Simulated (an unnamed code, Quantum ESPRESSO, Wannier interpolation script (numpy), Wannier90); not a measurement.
# Spin Hall response of LiPb

How well does LiPb turn a charge current into a spin current?

Calculated with the unnamed code; PBE, plane waves, spinors with spin–orbit coupling; Wannier interpolation.

The database entry behind the starting cell is an old determination (1941), so it need not match the best structure at ambient conditions.

### 1. Set-up

The structure is cubic, space group Pm-3m (No. 221). The conventional cell has a = 3.522 Å, b = 3.522 Å, c = 3.522 Å, α = 90.00°, β = 90.00°, γ = 90.00°. Nearest to Li lie 8 Pb at 3.05 Å. Nearest to Pb lie 8 Li at 3.05 Å. Farther neighbours are not listed.

The cell is taken from the Crystallography Open Database. 

### 2. The state with spin–orbit coupling

A spin Hall current needs spin–orbit coupling here, so the states are spinors from the start. The run fixes the density and the energy scale for the windows of the Wannier step. A path through the zone is solved too, as a test for the model.

input.yaml reads:

```yaml
crystal:
  lattice:
    - [3.522, 0.0, 0.0]
    - [0.0, 3.522, 0.0]
    - [0.0, 0.0, 3.522]
  atoms:
    - { symbol: Li, position: [0.5, 0.5, 0.5] }
    - { symbol: Pb, position: [0.0, 0.0, 0.0] }
kpoints:
  mp_grid: { grid: [6, 6, 6] }
  band_path:
    path:
      - [0.0, 0.0, 0.0]
      - [0.0, 0.5, 0.0]
      - [0.5, 0.5, 0.0]
      - [0.0, 0.0, 0.0]
      - [0.5, 0.5, 0.5]
      - [0.0, 0.5, 0.0]
    npoints: 15
scf:
  occupations: { method: fermi_dirac, width: 0.05 }
  n_extra_bands: 13
  max_iter: 120
hamiltonian:
  xc: pbe
  pseudopotentials: { kind: nc_fr }
magnetization:
  noncollinear: true
  spin_orbit: true
basis:
  ecutwfc: 810.0
output:
  write_bands: true
  eigenvalues: true
checkpoint:
  write: ck
```

Launch:

```bash
dft run input.yaml --threads 2 --pin off --max-ram 6144MiB --backend cpu --events-out ev --progress --plain --runs-dir out
```

Numbers of over 12 decimals in the logs are rounded to 6 here.

Log:

```text
Warning: basis.ecutwfc = 810 eV is below the records' recommended 1006.821291 eV, and the density's cutoff is lower with it unless basis.ecutrho_ratio is high enough to keep the records' density cutoff: compare with a run at a higher cutoff
scf.n_extra_bands = 13 over 17 filled bands (N_el = 17.0): the run solves 30 bands
Engine: dft, aarch64-unknown-linux-gnu
Pseudopotentials: kind: nc_fr
Pseudopotential: Li, nc_fr, valence charge 3, recommended cutoff 1006.821291 eV (normal), Li.nc_fr.paw (PseudoDojo's, or run here from an input of PseudoDojo's: the run reads no file of this project's for it)
Pseudopotential: Pb, nc_fr, valence charge 14, recommended cutoff 761.918815 eV (normal), Pb.nc_fr.paw (PseudoDojo's, or run here from an input of PseudoDojo's: the run reads no file of this project's for it)
Functional definition: PBE
  parameter kappa = 0.804
  parameter beta = 0.066725
  exchange = pbe_x(kappa = kappa, mu = beta*pi^2/3)
  correlation = pbe_c(beta = beta)
non-collinear run that drives no moment, with spin-orbit: no starting moment large enough to seed its density (crystal.atoms[].spin), no starting occupations that ask for one, no magnetisation constraint and no magnetic field, so the semilocal B_xc is pinned to zero
Crystal: 2 atoms, lattice volume = 43.689 Å³
Basis set: ecut = 810 eV, 2301 PW (Γ)
Bands: 30, of which v1, the nominal top of the filled ones, is band 17 counted from 1 (16 counted from 0)
Symmetry: 48 space group operations + 48 with time reversal
Magnetic group: BNS 221.93 (UNI 1595), of the structure as read, at distance tolerance 3.5e-5 Å
k-points: 20 of 216
Projection manifold: j_resolved (fully-relativistic pseudo-atomic orbitals)
Non-local potential: Li, projectors of the file, l = 0: 2, l = 1: 4
Non-local potential: Pb, projectors of the file, l = 0: 2, l = 1: 4, l = 2: 4
Initial density: superposition of atomic densities (chi_scale 0.1, normalization cell, long waves kept (reshape's long-wave potential 0.00 eV rms))
Initial wavefunctions: pseudopotential atomic-orbital guess
Functional: x = pbe(κ = 0.804, μ = 0.219515), c = pbe(β = 0.066725)
SCF iter   1: F=—  HF=-2108.109757 eV  |F-HF|=—  |Δ(HF+E_count)|=         —  Δρ=2.57e-2  dr2=3.57e-1  dr2_m=0.00e0 (ungated)  ethr=3.10e-3  |M|=0.00e0 ∫|m|=0.00e0 μB  |m|>n=0.0e0 m-floor=0.0e0 τ_xc=0.0e0  β_m=0.30  ⟨swp⟩=8.3  Hψ=1824  notcnv=0  defer=24
preconditioner: auto → none  [insulator: Δε(μ)=0.239 eV  Ē_g=18.710 eV  σ=0.050 eV  W_gap=0.72  n_scr=6 (ndim 8)  ℏωp=21.8 eV  f_vac=0.000  D(μ)=0.93/eV (n_scr^D=6)  ε∞_Penn≈2.4]
SCF iter   2: F=—  HF=-2107.969675 eV  |F-HF|=—  |Δ(HF+E_count)|=   1.40e-1  Δρ=1.40e-2  dr2=8.51e-2  dr2_m=0.00e0 (ungated)  ethr=2.10e-3  |M|=0.00e0 ∫|m|=0.00e0 μB  |m|>n=0.0e0 m-floor=0.0e0 τ_xc=0.0e0  β_m=0.44  ⟨swp⟩=2.1  Hψ=440  notcnv=0  defer=130
SCF iter   3: F=—  HF=-2107.927457 eV  |F-HF|=—  |Δ(HF+E_count)|=   4.22e-2  Δρ=3.69e-3  dr2=2.61e-3  dr2_m=0.00e0 (ungated)  ethr=5.01e-4  |M|=0.00e0 ∫|m|=0.00e0 μB  |m|>n=0.0e0 m-floor=0.0e0 τ_xc=0.0e0  β_m=0.65  ⟨swp⟩=3.1  Hψ=519  notcnv=0  defer=134
SCF iter   4: F=—  HF=-2107.927029 eV  |F-HF|=—  |Δ(HF+E_count)|=   4.28e-4  Δρ=7.52e-4  dr2=1.47e-4  dr2_m=0.00e0 (ungated)  ethr=1.53e-5  |M|=0.00e0 ∫|m|=0.00e0 μB  |m|>n=0.0e0 m-floor=0.0e0 τ_xc=0.0e0  β_m=0.83  ⟨swp⟩=2.0  Hψ=454  notcnv=0  defer=134
SCF iter   5: F=—  HF=-2107.926985 eV  |F-HF|=—  |Δ(HF+E_count)|=   4.40e-5  Δρ=1.87e-4  dr2=8.99e-6  dr2_m=0.00e0 (ungated)  ethr=8.65e-7  |M|=0.00e0 ∫|m|=0.00e0 μB  |m|>n=0.0e0 m-floor=0.0e0 τ_xc=0.0e0  β_m=0.80  ⟨swp⟩=2.1  Hψ=377  notcnv=0  defer=134
SCF iter   6: F=—  HF=-2107.927022 eV  |F-HF|=—  |Δ(HF+E_count)|=   3.67e-5  Δρ=4.32e-5  dr2=5.69e-7  dr2_m=0.00e0 (ungated)  ethr=5.29e-8  |M|=0.00e0 ∫|m|=0.00e0 μB  |m|>n=0.0e0 m-floor=0.0e0 τ_xc=0.0e0  β_m=0.88  ⟨swp⟩=2.2  Hψ=427  notcnv=0  defer=134
SCF iter   7: F=-2107.927022 eV  HF=-2107.927022 eV  |F-HF|=6.59e-9  |Δ(HF+E_count)|=   1.67e-7  Δρ=5.16e-6  dr2=8.99e-9  dr2_m=0.00e0 (ungated)  ethr=5.88e-10  |M|=0.00e0 ∫|m|=0.00e0 μB  |m|>n=0.0e0 m-floor=0.0e0 τ_xc=0.0e0  ⟨swp⟩=11.4  Hψ=1635  notcnv=0
SCF 1 converged in 7 iterations: F = -2107.927022 eV  dr2 = 8.99e-9
NSCF: frozen V_eff on 76 k-points
SCF converged after 7 iterations
Magnetization: |M| = 0.0000 μB,  M = (+0.0000, +0.0000, +0.0000) μB
Absolute magnetization: 0.0000 μB (∫|m|)
  site 0: m = (+0.0000, +0.0000, +0.0000) μB, |m| = 0.0000 μB  (R = 1.26 Å)
  site 1: m = (+0.0000, +0.0000, +0.0000) μB, |m| = 0.0000 μB  (R = 1.26 Å)
Free energy (F): -2107.927022 eV
Harris-Foulkes:  -2107.927022 eV  (|F-HF|=6.59e-9)
Internal energy: -2107.919118 eV  (E = F + TS)
E sigma→0 (E₀):  -2107.923070 eV
Entropy (-TS):   -0.007904 eV (-3.952 meV/atom)
Fermi energy:    8.514787 eV
--- Per-component energies (eV) ---
  E_band       = -133.970432
  E_kinetic    = 1077.138106
  E_local      = -1186.180253  (includes V_loc(G=0)·N_el)
  E_nonlocal   = -513.330636
  E_hartree    = 428.436083
  E_xc         = -587.251325
  E_vxc        = -368.466376  (∫ρ·V_xc dr)
  E_ewald      = -1326.731093
  E_smearing   = -0.007904  (= −TS)
  E_closure    = -0.000000  (closes the sum)
  Σ components = -2107.927022   (vs F -2107.927022, Δ=0.00e0)
--- Band table (eV; the first three rows and the last of 20) ---
  k-point 0: bands = [... 13 lower, -1.7867, 9.7972, 9.7972, 11.4593, 11.4593, 11.4593, 11.4593, 14.2790, ... 9 higher]
  k-point 1: bands = [... 13 lower, -1.5100, 8.4566, 8.4566, 10.8755, 10.8755, 11.8577, 11.8577, 14.5380, ... 9 higher]
  k-point 2: bands = [... 13 lower, -0.7736, 5.8389, 5.8389, 11.6739, 11.6739, 12.9754, 12.9754, 14.6618, ... 9 higher]
  k-point 19: bands = [... 13 lower, 3.1309, 6.9217, 6.9217, 8.6295, 8.6295, 8.6295, 8.6295, 11.1615, ... 9 higher]
```

The job ended after 16 s (2 threads of Arm Neoverse V2, shared host; peak memory 0.46 GiB; 32 s of CPU time).

Numbers from this step:

```yaml
fermi_energy: 8.515 eV
```

The run, held to time reversal, converged; its Fermi energy lies at 8.51 eV on this program's zero.

The cutoff lies under the one recommended for these potentials, to save time; total energies need not be converged at it.

### 3. The Wannier set

Hall sums need up to millions of k-points, far too many to solve directly. Wannier functions carry the Hamiltonian from a coarse mesh to any point. States in the frozen window are kept exactly on the mesh, and the wide outer window gives the s and p orbitals states to project on.

Trial orbitals: Li 2s, Li 2p, Pb 6s and Pb 6p (16 spinor functions). The windows are counted from the Fermi energy of the run before: outer to 31.8 eV above it, frozen to 3.0 eV.

input.yaml, the sections that differ from step 2:

```yaml
kpoints:
  mp_grid: { grid: [6, 6, 6] }
checkpoint:
  read: ck
  post_process_only: true
output:
  wannier:
    kmesh: [4, 4, 4]
    projections:
      - { species: Li, l: s, shell: 2 }
      - { species: Li, l: p, shell: 2 }
      - { species: Pb, l: s, shell: 6 }
      - { species: Pb, l: p, shell: 6 }
    seedname: w
    disentanglement:
      window: [-1.94, 40.35]
      frozen_window: [-1.94, 11.51]
      conv_tol: 1.0e-07
      mix: 0.5
    minimise: true
    conv_tol: 1.0e-05
    max_iter: 1500
    write_tb: true
# crystal, scf, hamiltonian, magnetization, basis: as in step 2
```

Log:

```text
[...]
Li: the file doesn't list 2p, so it is added from the neutral free atom
[...]
Crystal: 2 atoms, lattice volume = 43.689 Å³
Basis set: ecut = 810 eV, 2301 PW (Γ)
Bands: 30, of which v1, the nominal top of the filled ones, is band 17 counted from 1 (16 counted from 0)
Symmetry: 48 space group operations + 48 with time reversal
[...]
k-points: 20 of 216
Projection manifold: j_resolved (fully-relativistic pseudo-atomic orbitals)
[...]
Stability of the state it starts from, as read at its close in the noncollinear treatment: not read negative (Ritz values of 1 − χ₀K, real part plus size of imaginary part, from 0.97 to 1.3, by its mixing steps under the symmetry group of the SCF that read it)
[...]
NSCF: frozen V_eff on 20 k-points
SCF 1: post-processed at a frozen density
[...]
WARN: eigensolver did not converge in 6 slots of this pass, the one above among them; of largest residual over every band (k=11): 2 band(s) unlocked (lowest unlocked band 28, counted from 0; max residual 6.60e-4 eV among the unlocked bands, 6.60e-4 eV over every band); of lowest unlocked band (k=4): band 28
the Wannier pass solved 12 of the 64 points of its mesh, and has the states at the others by symmetry: states obtained by the crystal's operations at points that were solved too leave a residual of 5.08e-13 eV (read by the count's bands and the next), within 5.56e-6 eV
[...]
post-processed at a frozen density (a non-self-consistent diagonalisation pass)
Frozen density: held to its close (this run's Kohn–Sham map moves it by 0.995 times the closing residual that it is held to, a close tighter than 2.5e-8 e/Å³ being held as that figure; up to 4 times is held)
Magnetization: |M| = 0.0000 μB,  M = (+0.0000, +0.0000, +0.0000) μB
Absolute magnetization: 0.0000 μB (∫|m|)
  site 0: m = (+0.0000, +0.0000, +0.0000) μB, |m| = 0.0000 μB  (R = 1.26 Å)
  site 1: m = (+0.0000, +0.0000, +0.0000) μB, |m| = 0.0000 μB  (R = 1.26 Å)
Free energy (F): -2107.927022 eV
[...]
Internal energy: -2107.919118 eV  (E = F + TS)
E sigma→0 (E₀):  -2107.923070 eV
Entropy (-TS):   -0.007904 eV (-3.952 meV/atom)
Fermi energy:    8.514787 eV
[...]
--- Band table (eV; the first three rows and the last of 20) ---
  k-point 0: bands = [... 13 lower, -1.7867, 9.7972, 9.7972, 11.4593, 11.4593, 11.4593, 11.4593, 14.2790, ... 9 higher]
  k-point 1: bands = [... 13 lower, -1.5100, 8.4566, 8.4566, 10.8755, 10.8755, 11.8577, 11.8577, 14.5380, ... 9 higher]
  k-point 2: bands = [... 13 lower, -0.7736, 5.8389, 5.8389, 11.6739, 11.6739, 12.9754, 12.9754, 14.6618, ... 9 higher]
  k-point 19: bands = [... 13 lower, 3.1309, 6.9217, 6.9217, 8.6295, 8.6295, 8.6295, 8.6295, 11.1615, ... 9 higher]
Wannier search: line search 1 of at most 1500: gauge-dependent spread (as the search counts it) 11.6231265 Å², largest recent change 6.8e0 Å² and fall left 9.9e-2 Å² against conv_tol 1.0e-5 Å², 0 stops escaped
WARN: <dir> by an estimate from the overlaps, the levels of the selected subspace lie 0.101 eV from the frozen bands on average, midway between mesh points. Up to 0.02 eV counts as a good interpolation. More projections, another frozen window or a finer output.wannier.kmesh can bring them closer
WARN: <dir> 154 periodic images of 148 elements of H(R) lie 4.88e-4 to 1.95e-3 Å beyond their element's nearest image, near the 9.77e-4 Å window within which an element is shared among its images; whether they share it moves the interpolated H(k) by 3.5e-2 eV (Frobenius norm, root mean square over the Brillouin zone); at the model's own mesh points H(k) does not change
```

Elapsed: 60 s, on 2 threads; peak memory 0.84 GiB.

Numbers from this step:

- gauge-invariant spread: 19.20 Å²
- total spread: 25.31 Å²
- line searches of the spread: 40
- subspace iterations: 88
- mean miss of frozen states between mesh points: 0.1009 eV

The run warns that some states missed the solver's threshold; the test on the path below shows whether that reached the model.

### 4. Berry-phase sums

Now the model is summed over the zone. Several meshes show the convergence; the finer ones use the symmetry of the state to skip equivalent points.

A script picks the subspace from the projections, lowers the spread by a short descent, and takes spin and orbital operators from the orthonormalised projections. Pairs of states closer than 0.02 eV are damped in the spin and orbital sums (the key broadening serves the optics alone). Meshes are rounded to multiples of the Wannier mesh, and the results are averaged over the point group, which imposes its zeros and equalities. The tops of the windows are set anew from the energies on the Wannier mesh. The key l_leaves_out drops the listed p shells from the orbital operator. 

berry.in reads:

```
seed = w
model = projections
fermi_energy = 8.51479
temperature = 300
threads = 2
electrons = 5
meshes = 28 28 28  60 60 60  88 88 88
reduce_mesh = true
outer_window = -1.94 39.67
frozen_window = -1.94 11.51
subspace_iterations = 15
spread_steps = 150
start = atomic
l_leaves_out = 2  # p shells of the metals
broadening = 0.2
bands_file = bands.tsv
path = 0 0 0  0 0.5 0  0.5 0.5 0  0 0 0  0.5 0.5 0.5  0 0.5 0
check_window = 1.5
```

Launch:

```bash
python berry.py berry.in
```

Log:

```text
Wannier interpolation of Berry-phase quantities

 bands 76, functions 16, k-points 64 (4 4 4), neighbours 6
 states in the outer window: 46 to 62; frozen: 4 to 14
 subspace: Omega_I = 18.7303 A^2 after 15 iterations; least singular value of the projections 1.69e-01; spread descent 16 steps; share on the trial orbitals 0.9794
 total spread 29.8253 A^2
   n      centre (A)                     spread (A^2)
   1    1.7610    1.7610    1.7610     2.1367
   2    1.7610    1.7610    1.7610     2.1367
   3    1.7610    1.7610    1.7610     1.6682
   4    1.7610    1.7610    1.7610     1.6682
   5    1.7610    1.7610    1.7610     1.6682
   6    1.7610    1.7610    1.7610     1.6682
[...]
sums are averaged over 96 operations of the point group (48 with time reversal)
 Fermi level of the model for 5 electrons at 300 K: 8.6408 eV (+126 meV from the typed one)

 bands on the path within 1.5 eV of the Fermi level: miss against the run's own, r.m.s. 136.3 meV, largest 388 meV (306 levels)
 model ready after 3 s

 anomalous Hall conductivity at the Fermi level (S/cm)
   mesh            T = 0: yz          zx          xy    |  T: yz          zx          xy       seconds   points summed
   28   28   28          0.0         0.0         0.0  |         0.0         0.0         0.0       5.0     21952
   60   60   60          0.0         0.0         0.0  |         0.0         0.0         0.0       1.8      7680
   88   88   88          0.0         0.0         0.0  |         0.0         0.0         0.0       5.4     23296
 mesh 28 28 28: spin Hall z:xy x:yz y:zx    -140.5    -140.5    -140.5; orbital     752.6     752.6     752.6; Nernst   0.000   0.000   0.000
 mesh 60 60 60: spin Hall z:xy x:yz y:zx    -183.1    -183.1    -183.1; orbital     670.3     670.3     670.3; Nernst   0.000   0.000   0.000
 mesh 88 88 88: spin Hall z:xy x:yz y:zx    -147.6    -147.6    -147.6; orbital     736.8     736.8     736.8; Nernst   0.000   0.000   0.000
 largest part removed by the averaging on the shifted mesh 28 28 28 (noise of model and mesh): ahc 0, shc 12, ohc 10

 at the Fermi level, T = 300 K: states below 5.000, density of states 0.679 /eV a cell
[...]
plasma energies xx yy zz (eV):    8.312    8.312    8.312
[...]
spin Hall conductivity ((hbar/e) S/cm); rows current, columns field
   x         0.0        0.0        0.0
             0.0        0.0     -147.6
             0.0      147.6        0.0
   y         0.0        0.0      147.6
             0.0        0.0        0.0
          -147.6        0.0        0.0
   z         0.0     -147.6        0.0
           147.6        0.0        0.0
             0.0        0.0        0.0
 orbital (atom-centred) Hall conductivity ((hbar/e) S/cm); rows current, columns field
   x         0.0        0.0        0.0
             0.0        0.0      736.8
             0.0     -736.8        0.0
   y         0.0        0.0     -736.8
             0.0        0.0        0.0
           736.8        0.0        0.0
   z         0.0      736.8        0.0
          -736.8        0.0        0.0
             0.0        0.0        0.0
[...]
done after 15 s
```

Wall time 16 s (2 threads); peak memory 0.22 GiB.

The model misses the run's bands near the Fermi energy by more than 50 meV r.m.s. or 400 meV, so its sums are not taken as properties.

Read from the output:

```yaml
least_singular_value_of_the_projections: 0.1695
miss_along_the_path_near_the_fermi_energy_r_m_s: 0.1363 eV
miss_along_the_path_near_the_fermi_energy_largest: 0.3876 eV
```

### 5. Results

```json
{
 "Hall conductivities": "none obtained"
}
```

What this shows: No Hall value is taken from this chain: the model missed its limits, as told above.

[Logs and program files are shortened in this print: banners, set-up blocks, solver, clock and traceback lines can be left out without a mark of their own.]

[Logs are printed without paths, hosts, clocks, repeated set-up lines and the standing remarks that a program may print on its own settings, such as how far it seeks lower states.]

[Hosts, paths, dates, database ids (printed as entryN), source tags and the programs' standing remarks are cut or masked in the printed files.]

[Where a cell is said to come from a database of computed structures, the database is the Materials Project.]

[Lattice constants of own cells that a recipe calls measured were typed without a cited source.]

[This study's Quantum ESPRESSO runs used version 7.5.]
